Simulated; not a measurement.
## Collinear magnetic orders of hypothetical Eu2Te3

Aim: find out whether hypothetical Eu2Te3 carries moments, and which collinear order costs least.

Program: an electronic-structure code. Level of theory: PBE with U = 6 eV on Eu f; plane-wave spin-polarised DFT, collinear, default PAW files, relaxation of atoms and cell. Results are calculated unless marked as measured.

## 1. The structure

Symmetry: P-3m1, No. 164, trigonal system. The conventional cell has a = 4.079 Å, b = 4.079 Å, c = 6.449 Å, α = 90.00°, β = 90.00°, γ = 120.00°. Eu has 7 Te at 2.45 to 2.85 Å nearest. Nearest to Te lie 6 Eu at 2.85 Å. Nearest to Te lie 4 Eu at 2.45 to 2.57 Å and 3 Te at 3.01 Å. invented: Gd2O3 (P-3m1) with Te for O, Eu for Gd. Farther neighbours and most contacts between anions are not listed.

## 2. A first, coarse relaxation

Lattice and positions are set free, within the symmetry that the program keeps.

Contents of input.yaml:

```yaml
crystal:
  lattice:
    - [4.079402, 0.0, 0.0]
    - [-2.039701, 3.532866, 0.0]
    - [0.0, 0.0, 6.448801]
  atoms:
    - { symbol: Eu, position: [0.66666667, 0.33333333, 0.75212325], spin: 7.0 }
    - { symbol: Eu, position: [0.33333333, 0.66666667, 0.24787675], spin: 7.0 }
    - { symbol: Te, position: [0.0, 0.0, 0.0] }
    - { symbol: Te, position: [0.66666667, 0.33333333, 0.35431087] }
    - { symbol: Te, position: [0.33333333, 0.66666667, 0.64568913] }
magnetization:
  spin_polarized: true
kpoints:
  mp_grid: { grid: [6, 6, 4] }
hamiltonian:
  xc: pbe
  hubbard: { sites: [{ species: Eu, l: f, u_eff: 6.0 }] }
scf:
  occupations: { method: fermi_dirac, width: 0.1 }
  lower_state_search: "off"
relax:
  adjacent_minimum: "off"
  f_tol: 0.05
  max_steps: 40
  cell: { stress_tol: 0.5 }
```

Command:

```bash
dft run input.yaml --threads 2 --pin off --max-ram 5120MiB --backend cpu --events-out ev --progress --plain --runs-dir out
```

Numbers of over 12 decimals in the logs are rounded to 6 here.

The log of the run:

```text
Eu: projections on atomic orbitals take those of the free atom [Kr 4d10] 4f7 5s2 5p6 5d0 6s2, of charge +0.00 (hamiltonian.pseudopotentials.projection_atoms); the dataset's partial waves leave at most 1.0e-3 of an orbital's norm unspanned inside its sphere
Te: projections on atomic orbitals take those of the free atom [Kr] 4d10 5s2 5p4, of charge +0.00 (hamiltonian.pseudopotentials.projection_atoms); the dataset's partial waves leave at most 7.8e-6 of an orbital's norm unspanned inside its sphere
Engine: dft, aarch64-unknown-linux-gnu
Pseudopotentials: kind: paw
Pseudopotential: Eu, paw, valence charge 17, recommended cutoff 420 eV (normal), Eu.paw
Pseudopotential: Te, paw, valence charge 16, recommended cutoff 420 eV (normal), Te.paw
Functional definition: PBE
  parameter kappa = 0.804
  parameter beta = 0.066725
  exchange = pbe_x(kappa = kappa, mu = beta*pi^2/3)
  correlation = pbe_c(beta = beta)
Crystal: 5 atoms, lattice volume = 92.940 Å³
Basis set: ecut = 420 eV, 1797 PW (Γ), exchange–correlation on 60×60×90 points (8 copies of the dense FFT grid, shifted against one another)
Bands: 58, of which v1, the nominal top of the filled ones, is band 41 counted from 1 (40 counted from 0)
Symmetry: 12 space group operations
Space group: P-3m1 (ITA 164), of the structure as read, at distance tolerance 4.5e-5 Å
Magnetic group: BNS 164.85 (UNI 1315), of the structure as read, at distance tolerance 4.5e-5 Å
k-points: 24 of 144
Non-local potential: Eu, projectors of the file, l = 0: 3, l = 1: 2, l = 2: 2, l = 3: 3
Non-local potential: Te, projectors of the file, l = 0: 2, l = 1: 2, l = 2: 2, l = 3: 2
PAW form: soft (Blöchl's): semilocal exchange-correlation on the pseudo side does not see the compensation charge
PAW one-centre angular grid: Eu, 590 points (default); XC on 64 Gauss nodes
PAW one-centre angular grid: Te, 590 points (default); XC on 64 Gauss nodes
Initial density: superposition of atomic densities (chi_scale 0.1, normalization cell)
Starting moments: Σ|m| = 14 μB on 2 of 5 sites
Initial wavefunctions: pseudopotential atomic-orbital guess
Functional: x = pbe(κ = 0.804, μ = 0.219515), c = pbe(β = 0.066725)
SCF iter   1: F=—  HF=-38457.661297 eV  |F-HF|=—  |Δ(HF+E_count)|=         —  Δρ=2.71e-1 (↑2.71e-1 ↓2.27e-1)  dr2=6.01e0  dr2_m=5.26e1  M=14.628 μB ∫|m|=14.785 μB  β_m=1.00  ethr=3.10e-3  ⟨swp⟩=6.9  Hψ=11151  notcnv=0  defer=6
preconditioner: auto → Kerker (q_TF=auto, 2.672 Å⁻¹)  [metal: Δε(μ)=0.011 eV  Ē_g=13.273 eV  σ=0.100 eV  W_gap=0.03  n_scr=34 (ndim 8)  ℏωp=26.7 eV  f_vac=0.000  D(μ)=3.29/eV (n_scr^D=22)]
spin=Collinear: Kerker preconditioning applied to the charge; magnetization (m = ρ↑ − ρ↓) channel mixes plain (no charge-response kernel on spin).
SCF iter   2: F=—  HF=-38444.462989 eV  |F-HF|=—  |Δ(HF+E_count)|=    1.32e1  Δρ=3.33e-2 (↑3.33e-2 ↓2.77e-2)  dr2=1.94e0  dr2_m=5.55e-1  M=13.930 μB ∫|m|=14.345 μB  β_m=1.00  ethr=3.10e-3  ⟨swp⟩=3.3  Hψ=7064  notcnv=0  defer=173
SCF iter   3: F=—  HF=-38449.666419 eV  |F-HF|=—  |Δ(HF+E_count)|=    5.20e0  Δρ=1.05e-2 (↑1.05e-2 ↓9.38e-3)  dr2=5.86e-1  dr2_m=9.10e-3  M=13.561 μB ∫|m|=14.165 μB  β_m=0.30  ethr=2.36e-3  ⟨swp⟩=3.6  Hψ=4531  notcnv=0  defer=173
SCF iter   4: F=—  HF=-38455.294915 eV  |F-HF|=—  |Δ(HF+E_count)|=    5.63e0  Δρ=9.25e-3 (↑9.25e-3 ↓7.70e-3)  dr2=6.28e-2  dr2_m=5.00e-2  M=13.306 μB ∫|m|=14.046 μB  β_m=0.30  ethr=7.15e-4  ⟨swp⟩=3.9  Hψ=6035  notcnv=0  defer=191
SCF iter   5: F=—  HF=-38458.447505 eV  |F-HF|=—  |Δ(HF+E_count)|=    3.15e0  Δρ=8.77e-3 (↑3.94e-3 ↓8.77e-3)  dr2=8.15e-2  dr2_m=1.65e-2  M=13.356 μB ∫|m|=14.105 μB  β_m=1.00  ethr=7.66e-5  ⟨swp⟩=2.5  Hψ=5770  notcnv=0  defer=195
[...]
relax step  12: F+E_penalty+E_count = -38477.77742505 eV  Δ(F+E_penalty+E_count) = -1.974e-2 eV  max|allowed force component| = 8.362e-2 eV/Å  Δτ_max = 0.0815 Å  P = +0.255 GPa  Ω = 184.367 Å³  energy of the carried Pulay correction = -7.601e-3 eV  (12 SCF iters, accepted)
relax step  14: F+E_penalty+E_count = -38477.88199032 eV  Δ(F+E_penalty+E_count) = -5.982e-2 eV  max|allowed force component| = 9.970e-2 eV/Å  Δτ_max = 0.0725 Å  P = +0.437 GPa  Ω = 180.696 Å³  energy of the carried Pulay correction = -6.578e-3 eV  (10 SCF iters, dr2 threshold 5.00e-7 eV, accepted)
relax step  16: F+E_penalty+E_count = -38477.92191536 eV  Δ(F+E_penalty+E_count) = -6.034e-3 eV  max|allowed force component| = 4.025e-2 eV/Å  Δτ_max = 0.0261 Å  P = -0.009 GPa  Ω = 182.351 Å³  energy of the carried Pulay correction = -7.036e-3 eV  (9 SCF iters, dr2 threshold 5.00e-7 eV, accepted)
relax step  17: F+E_penalty+E_count = -38477.95172791 eV  Δ(F+E_penalty+E_count) = -2.981e-2 eV  max|allowed force component| = 4.052e-2 eV/Å  Δτ_max = 0.0000 Å  P = +0.321 GPa  Ω = 182.351 Å³  stress off target by 4.35e-1 GPa  SCF on the basis re-selected at this cell (its energy is not comparable with the rows above)  (8 SCF iters)
basis re-selected at this cell: Δ(F+E_penalty+E_count) = -2.981e-2 eV, ΔP = +0.329 GPa vs the last step (what re-selecting the basis moved, of the pressure what is left beyond the Pulay correction that the steps carried, after the strain that the cell walked since its last selection, with what the two solves' SCF thresholds leave and, on support functions, any second-order correction that the steps lacked; it is no measure of the basis error at this ecutwfc). The dense FFT grid was sized anew with the basis: this SCF ran on 40×40×45 points, the steps before it on 36×36×54, so part of this shift can come from that change (see relax.cell in the input reference). [rest of the remark cut]
SCF converged after 8 iterations
Magnetization: 13.6351 μB (47.8176 up, 34.1824 down)
Absolute magnetization: 14.4139 μB (∫|ρ↑−ρ↓|, with the PAW one-centre terms)
Spin contamination: 0.4980 ħ² per cell (⟨S²⟩ above its minimum at these occupations)
Per-site moments (μB) at R_I (Å): [(6.900262, 1.352097), (6.900262, 1.352097), (-0.139489, 1.455322), (-0.101788, 1.352097), (-0.101788, 1.352097)]
Free energy (F): -38477.951728 eV
Harris-Foulkes:  -38477.951728 eV  (|F-HF|=8.59e-10)
Internal energy: -38477.769760 eV  (E = F + TS)
E sigma→0 (E₀):  -38477.860744 eV
Entropy (-TS):   -0.181968 eV (-36.394 meV/atom)
Fermi energy:    8.125148 eV
--- Per-component energies (eV) ---
  E_band       = -889.267572
  E_kinetic    = 1241.478253
  E_local      = -8437.769017  (includes V_loc(G=0)·N_el)
  E_nonlocal   = 29.530731
  E_hartree    = 4315.190089
  E_xc         = -725.930351
  E_vxc        = -716.356006  (∫ρ·V_xc dr)
  E_hubbard    = 0.327551  (on-site DFT+U / exact-exchange correction)
  E_vhub       = -41.145351  (the Hubbard potential's part of the band-sum identity)
  E_paw        = -26770.731334  (= ΣΔE_a)
  E_vpaw       = -1595.386162  (= ΣTr[D̂ρ^β])
  E_aug_tail   = -0.000514  (compensation charges beyond the density's cutoff)
  E_ewald      = -8129.865168
  E_smearing   = -0.181968  (= −TS)
  E_closure    = 0.000000  (closes the sum)
  Σ components = -38477.951728   (vs F -38477.951728, Δ=0.00e0)
--- Forces (eV/Å), atoms counted from 1 ---
  atom   1  Eu    -0.00000000     0.00000000     0.02058570
  atom   2  Eu     0.00000000    -0.00000000    -0.02058570
  atom   3  Te    -0.00000000     0.00000000     0.00000000
  atom   4  Te     0.00000000     0.00000000    -0.04052419
  atom   5  Te     0.00000000    -0.00000000     0.04052419
  max |Σ_I F_I| component: 4.63e-18 eV/Å
--- Stress (GPa, compression-positive) ---
        0.435341       0.000000      -0.000000
        0.000000       0.435341       0.000000
        0.000000       0.000000       0.091560
  P = ⅓ Tr σ = 0.3207 GPa (3.207 kbar)
Occupation matrices written to <dir>
--- Relaxed structure (15 steps of the walk, 15 accepted, 2 SCFs on fresh bases) ---
  F+E_penalty+E_count = -38477.95172791 eV   max|allowed force component| = 4.052e-2 eV/Å   (the final SCF, on the basis selected at the relaxed cell)
  cell:  # Å, volume = 182.3514 Å³
    - [5.610998, 0, 0]
    - [-2.805499, 4.859267, 0]
    - [0, 0, 6.688030]
  atoms:
    - { symbol: Eu, position: [0.666667, 0.333333, 0.791060] }
    - { symbol: Eu, position: [0.333333, 0.666667, 0.208940] }
    - { symbol: Te, position: [0, 0, 2.1519950464922806e-19] }
    - { symbol: Te, position: [0.666667, 0.333333, 0.300959] }
    - { symbol: Te, position: [0.333333, 0.666667, 0.699041] }
```

Elapsed: 3.9 min, on 2 threads of Arm Neoverse V2, shared host; peak memory 0.86 GiB; 7.2 min of CPU time.

Step by step:

```csv
step,energy less that of the first step (eV),largest force component (eV/Å),pressure (GPa),volume (Å³)
1,0.0000,6.6036,97.08,92.94
2,-7.3840,3.8265,57.41,106.43
3,-12.1863,1.9788,31.39,121.88
4,-14.6464,0.7498,15.57,137.54
5,-15.6407,0.1747,3.65,153.89
6,-15.7063,0.0445,-0.20,159.53
7*,-16.2775,0.0507,6.11,159.53
8,-16.5539,0.0780,3.33,169.09
9,-16.7278,0.0598,-0.34,189.46
10,-16.7350,0.0069,-0.09,187.76
11,-16.7400,0.0418,0.07,186.47
12,-16.7598,0.0836,0.25,184.37
13,-16.8045,0.0692,0.34,182.53
14,-16.8643,0.0997,0.44,180.70
15,-16.8982,0.0596,0.46,179.79
16,-16.9043,0.0402,-0.01,182.35
17*,-16.9341,0.0405,0.32,182.35
```

Relaxation steps marked * repeat the geometry before them on a plane-wave basis chosen anew for their cell, so energy and pressure can jump there.

The run keeps the 12 symmetry operations that it works with, so distortions that break them were not tested.

```csv
cell as run,before,after,change
a (Å),4.079,5.611,+37.5 %
b (Å),4.079,5.611,+37.5 %
c (Å),6.449,6.688,+3.7 %
volume (Å³/atom),18.59,36.47,+96.2 %
```

The atoms that moved most (Å, as changes of fractional coordinates times the final cell):

```
atom     dx     dy      dz  length
 Te5  0.000  0.000   0.357   0.357
 Te4  0.000  0.000  -0.357   0.357
 Eu1  0.000  0.000   0.260   0.260
 Eu2  0.000  0.000  -0.260   0.260
```

The relaxation ends with a largest force component of 0.041 eV/Å and a pressure of 0.32 GPa.

## 3. Relaxation

This relaxation starts from the cell in which the run before ended, with a plane-wave basis chosen for that cell.

input.yaml, the sections that differ from step 2:

```yaml
crystal:
  lattice:
    - [5.61099822, 0.0, 0.0]
    - [-2.80549911, 4.859267, 0.0]
    - [0.0, 0.0, 6.68802981]
  atoms:
    - { symbol: Eu, position: [0.66666667, 0.33333333, 0.79105991], spin: 7.0 }
    - { symbol: Eu, position: [0.33333333, 0.66666667, 0.20894009], spin: 7.0 }
    - { symbol: Te, position: [0.0, 0.0, 0.0] }
    - { symbol: Te, position: [0.66666667, 0.33333333, 0.30095874] }
    - { symbol: Te, position: [0.33333333, 0.66666667, 0.69904126] }
kpoints:
  mp_grid: { grid: [6, 6, 6] }
relax:
  adjacent_minimum: "off"
  f_tol: 0.01
  max_steps: 60
  cell: {}
# magnetization, hamiltonian, scf: as in step 2
```

The log of the run:

```text
[...]
Crystal: 5 atoms, lattice volume = 182.351 Å³
Basis set: ecut = 420 eV, 3623 PW (Γ), exchange–correlation on 80×80×90 points (8 copies of the dense FFT grid, shifted against one another)
Bands: 58, of which v1, the nominal top of the filled ones, is band 41 counted from 1 (40 counted from 0)
Symmetry: 12 space group operations
[...]
k-points: 34 of 216
[...]
Starting moments: Σ|m| = 14 μB on 2 of 5 sites
[...]
SCF iter   1: F=—  HF=-38474.307594 eV  |F-HF|=—  |Δ(HF+E_count)|=         —  Δρ=2.16e-1 (↑2.16e-1 ↓1.62e-1)  dr2=5.99e0  dr2_m=5.95e1  M=14.791 μB ∫|m|=14.877 μB  β_m=1.00  ethr=3.10e-3  ⟨swp⟩=6.4  Hψ=14927  notcnv=0  defer=3
[...]
SCF iter  18: F=-38477.953096 eV  HF=-38477.953096 eV  |F-HF|=9.51e-8  |Δ(HF+E_count)|=   2.65e-6  Δρ=4.11e-6 (↑4.11e-6 ↓4.08e-6)  dr2=9.01e-8  dr2_m=1.97e-8  M=13.674 μB ∫|m|=14.388 μB  ethr=1.22e-10  ⟨swp⟩=3.4  Hψ=16986  notcnv=0
SCF 1 converged in 18 iterations: F = -38477.953096 eV  dr2 = 9.01e-8
[...]
relax step   1: F+E_penalty+E_count = -38477.95309595 eV  Δ(F+E_penalty+E_count) = +0.000e0 eV  max|allowed force component| = 3.999e-2 eV/Å  Δτ_max = 0.0000 Å  P = +0.321 GPa  Ω = 182.351 Å³  (18 SCF iters, dr2 threshold 1.00e-7 eV, accepted)
[...]
relax step   2: F+E_penalty+E_count = -38477.95663176 eV  Δ(F+E_penalty+E_count) = -3.536e-3 eV  max|allowed force component| = 1.408e-2 eV/Å  Δτ_max = 0.0181 Å  P = +0.003 GPa  Ω = 184.417 Å³  energy of the carried Pulay correction = -6.602e-4 eV  (7 SCF iters, dr2 threshold 4.74e-7 eV, accepted)
[...]
relax step   4: F+E_penalty+E_count = -38477.95788016 eV  Δ(F+E_penalty+E_count) = -2.604e-4 eV  max|allowed force component| = 7.961e-3 eV/Å  Δτ_max = 0.0104 Å  P = +0.054 GPa  Ω = 184.410 Å³  energy of the carried Pulay correction = -6.579e-4 eV  (9 SCF iters, dr2 threshold 2.70e-8 eV, accepted)
[...]
relax step   6: F+E_penalty+E_count = -38477.95863098 eV  Δ(F+E_penalty+E_count) = -7.644e-4 eV  max|allowed force component| = 6.234e-4 eV/Å  Δτ_max = 0.0000 Å  P = +0.001 GPa  Ω = 184.693 Å³  stress off target by 2.79e-3 GPa  SCF on the basis re-selected at this cell (its energy is not comparable with the rows above)  (9 SCF iters)
[...]
SCF converged after 9 iterations
Magnetization: 13.6797 μB (47.8399 up, 34.1601 down)
Absolute magnetization: 14.3921 μB (∫|ρ↑−ρ↓|, with the PAW one-centre terms)
[...]
Per-site moments (μB) at R_I (Å): [(6.904287, 1.354822), (6.904287, 1.354822), (-0.127891, 1.468073), (-0.093976, 1.354822), (-0.093976, 1.354822)]
Free energy (F): -38477.958631 eV
[...]
Internal energy: -38477.776723 eV  (E = F + TS)
E sigma→0 (E₀):  -38477.867677 eV
Entropy (-TS):   -0.181908 eV (-36.382 meV/atom)
Fermi energy:    7.970456 eV
[...]
--- Forces (eV/Å), atoms counted from 1 ---
  atom   1  Eu    -0.00000000     0.00000000    -0.00002828
  atom   2  Eu    -0.00000000    -0.00000000     0.00002828
  atom   3  Te     0.00000000     0.00000000     0.00000000
  atom   4  Te    -0.00000000     0.00000000     0.00062344
  atom   5  Te     0.00000000    -0.00000000    -0.00062344
  max |Σ_I F_I| component: 9.25e-18 eV/Å
--- Stress (GPa, compression-positive) ---
        0.000646       0.000000      -0.000000
       -0.000000       0.000646       0.000000
       -0.000000       0.000000       0.002789
  P = ⅓ Tr σ = 0.0014 GPa (0.014 kbar)
Occupation matrices written to <dir>
--- Relaxed structure (5 steps of the walk, 5 accepted, 1 SCFs on fresh bases) ---
[...]
cell:  # Å, volume = 184.6929 Å³
    - [5.661525, 0, 0]
    - [-2.830762, 4.903024, 0]
    - [0, 0, 6.653538]
  atoms:
    - { symbol: Eu, position: [0.666667, 0.333333, 0.788411] }
    - { symbol: Eu, position: [0.333333, 0.666667, 0.211589] }
    - { symbol: Te, position: [0, 0, 0] }
    - { symbol: Te, position: [0.666667, 0.333333, 0.294776] }
    - { symbol: Te, position: [0.333333, 0.666667, 0.705224] }
```

Run time: 2.3 min. Hardware: 2 threads; peak memory 1 GiB; 4.3 min of CPU time.

The steps of the relaxation:

```csv
step,energy less that of the first step (eV),largest force component (eV/Å),pressure (GPa),volume (Å³)
1,0.0000,0.0400,0.32,182.35
2,-0.0035,0.0141,0.00,184.42
3,-0.0045,0.0088,-0.05,184.92
4,-0.0048,0.0080,0.05,184.41
5,-0.0048,0.0006,0.00,184.69
6*,-0.0055,0.0006,0.00,184.69
```

Relaxation steps marked * repeat the geometry before them on a plane-wave basis chosen anew for their cell, so energy and pressure can jump there.

Forces are held to the 12 operations that the run works with; a distortion that breaks them can't arise in this run.

```
conventional cell, symmetrised  before  after  change
                         a (Å)   5.611  5.662  +0.9 %
                         b (Å)   5.611  5.662  +0.9 %
                         c (Å)   6.688  6.654  -0.5 %
              volume (Å³/atom)   36.47  36.94  +1.3 %
```

The atoms that moved most (Å, as changes of fractional coordinates times the final cell):

```
atom     dx     dy      dz  length
 Te4  0.000  0.000  -0.041   0.041
 Te5  0.000  0.000   0.041   0.041
 Eu2  0.000  0.000   0.018   0.018
 Eu1  0.000  0.000  -0.018   0.018
```

The relaxed structure:

```cif
data_structure
_symmetry_space_group_name_H-M 'P 1'
_symmetry_Int_Tables_number 1
_cell_length_a 5.6615
_cell_length_b 5.6615
_cell_length_c 6.6535
_cell_angle_alpha 90.000
_cell_angle_beta 90.000
_cell_angle_gamma 120.000
_cell_volume 184.69
loop_
_atom_site_label
_atom_site_type_symbol
_atom_site_fract_x
_atom_site_fract_y
_atom_site_fract_z
_atom_site_occupancy
Eu1 Eu 0.66667 0.33333 0.78841 1
Eu2 Eu 0.33333 0.66667 0.21159 1
Te3 Te 0.00000 0.00000 0.00000 1
Te4 Te 0.66667 0.33333 0.29478 1
Te5 Te 0.33333 0.66667 0.70522 1
```

The relaxation ends with a largest force component of 6.2e-4 eV/Å and a pressure of 0.00 GPa.

## 4. Run 1 (ferro ++)

The first start has every moment pointing the same way.

Contents of input.yaml:

```yaml
crystal:
  lattice:
    - [5.66152479, 0.0, 0.0]
    - [-2.8307624, 4.90302429, 0.0]
    - [0.0, 0.0, 6.65353807]
  atoms:
    - { symbol: Eu, position: [0.66666667, 0.33333333, 0.78841063], spin: 7.0 }
    - { symbol: Eu, position: [0.33333333, 0.66666667, 0.21158937], spin: 7.0 }
    - { symbol: Te, position: [0.0, 0.0, 0.0] }
    - { symbol: Te, position: [0.66666667, 0.33333333, 0.29477589] }
    - { symbol: Te, position: [0.33333333, 0.66666667, 0.70522411] }
magnetization:
  spin_polarized: true
kpoints:
  mp_grid: { grid: [6, 6, 6] }
hamiltonian:
  xc: pbe
  hubbard: { sites: [{ species: Eu, l: f, u_eff: 6.0 }] }
scf:
  occupations: { method: fermi_dirac, width: 0.1 }
checkpoint:
  write: ground.run
  compress: false
  write_wavefunctions: false
  write_every: 100000
```

The log of the run:

```text
[...]
Crystal: 5 atoms, lattice volume = 184.693 Å³
Basis set: ecut = 420 eV, 3623 PW (Γ)
Bands: 58, of which v1, the nominal top of the filled ones, is band 41 counted from 1 (40 counted from 0)
Symmetry: 12 space group operations
[...]
k-points: 34 of 216
[...]
SCF iter   1: F=—  HF=-38473.914076 eV  |F-HF|=—  |Δ(HF+E_count)|=         —  Δρ=4.07e-2 (↑4.07e-2 ↓2.41e-2)  dr2=3.39e0  dr2_m=1.03e0  M=13.461 μB ∫|m|=14.074 μB  β_m=0.30  ethr=3.10e-3  ⟨swp⟩=6.1  Hψ=16014  notcnv=0  defer=13
[...]
SCF iter   1: F=—  HF=-38477.958644 eV  |F-HF|=—  |Δ(HF+E_count)|=         —  Δρ=4.42e-4 (↑4.42e-4 ↓7.83e-5)  dr2=4.03e-4  dr2_m=8.11e-5  M=13.691 μB ∫|m|=14.381 μB  ethr=8.61e-8  ⟨swp⟩=2.3  Hψ=33235  notcnv=0
iteration 1: the SCF starts in the orbital order of the open f shells that the search before it chose, by its bands or by converging an SCF in each of two, with that order's moments; no other order was found more than 0.2 meV higher (one found slightly lower counts as degenerate)
[...]
SCF iter   2: F=—  HF=-38477.959357 eV  |F-HF|=—  |Δ(HF+E_count)|=   7.13e-4  Δρ=8.78e-4 (↑8.78e-4 ↓1.75e-4)  dr2=2.20e-3  dr2_m=2.50e-4  M=13.701 μB ∫|m|=14.388 μB  β_m=0.30  ethr=8.61e-8  ⟨swp⟩=3.4  Hψ=9776  notcnv=0
[...]
SCF iter   8: F=-38477.958675 eV  HF=-38477.958675 eV  |F-HF|=4.48e-8  |Δ(HF+E_count)|=   1.77e-7  Δρ=2.61e-6 (↑2.35e-6 ↓2.61e-6)  dr2=4.83e-8  dr2_m=6.88e-9  M=13.680 μB ∫|m|=14.390 μB  ethr=1.22e-10  ⟨swp⟩=2.8  Hψ=7447  notcnv=0
SCF 1 converged in 8 iterations: F = -38477.958675 eV  dr2 = 4.83e-8
[...]
SCF converged after 17 iterations (9 of them in the search for the orbital order of the open f shells)
Magnetization: 13.6804 μB (47.8402 up, 34.1598 down)
Absolute magnetization: 14.3916 μB (∫|ρ↑−ρ↓|, with the PAW one-centre terms)
[...]
Per-site moments (μB) at R_I (Å): [(6.904305, 1.354822), (6.904305, 1.354822), (-0.127628, 1.468073), (-0.093841, 1.354822), (-0.093841, 1.354822)]
Free energy (F): -38477.958675 eV
[...]
Internal energy: -38477.776757 eV  (E = F + TS)
E sigma→0 (E₀):  -38477.867716 eV
Entropy (-TS):   -0.181918 eV (-36.384 meV/atom)
Fermi energy:    7.970379 eV
[...]
Occupation matrices written to <dir>
```

Run time: 58 s. Hardware: 2 threads; peak memory 0.88 GiB; 1.8 min of CPU time.

Site moment by atom:

```csv
atom,site moment (μB)
Eu1,6.90
Eu2,6.90
Te3,-0.13
Te4,-0.09
Te5,-0.09
```

The run ends ferromagnetic, with moments up to 6.90 μB.

(Continued in part 2 of 2.)

[Logs and program files are shortened in this print: banners, set-up blocks, solver, clock and traceback lines can be left out without a mark of their own.]

[Logs are printed without paths, hosts, clocks, repeated set-up lines and the standing remarks that a program may print on its own settings, such as how far it seeks lower states.]

[Hosts, paths, dates, database ids (printed as entryN), source tags and the programs' standing remarks are cut or masked in the printed files.]

[Where a cell is said to come from a database of computed structures, the database is the Materials Project.]
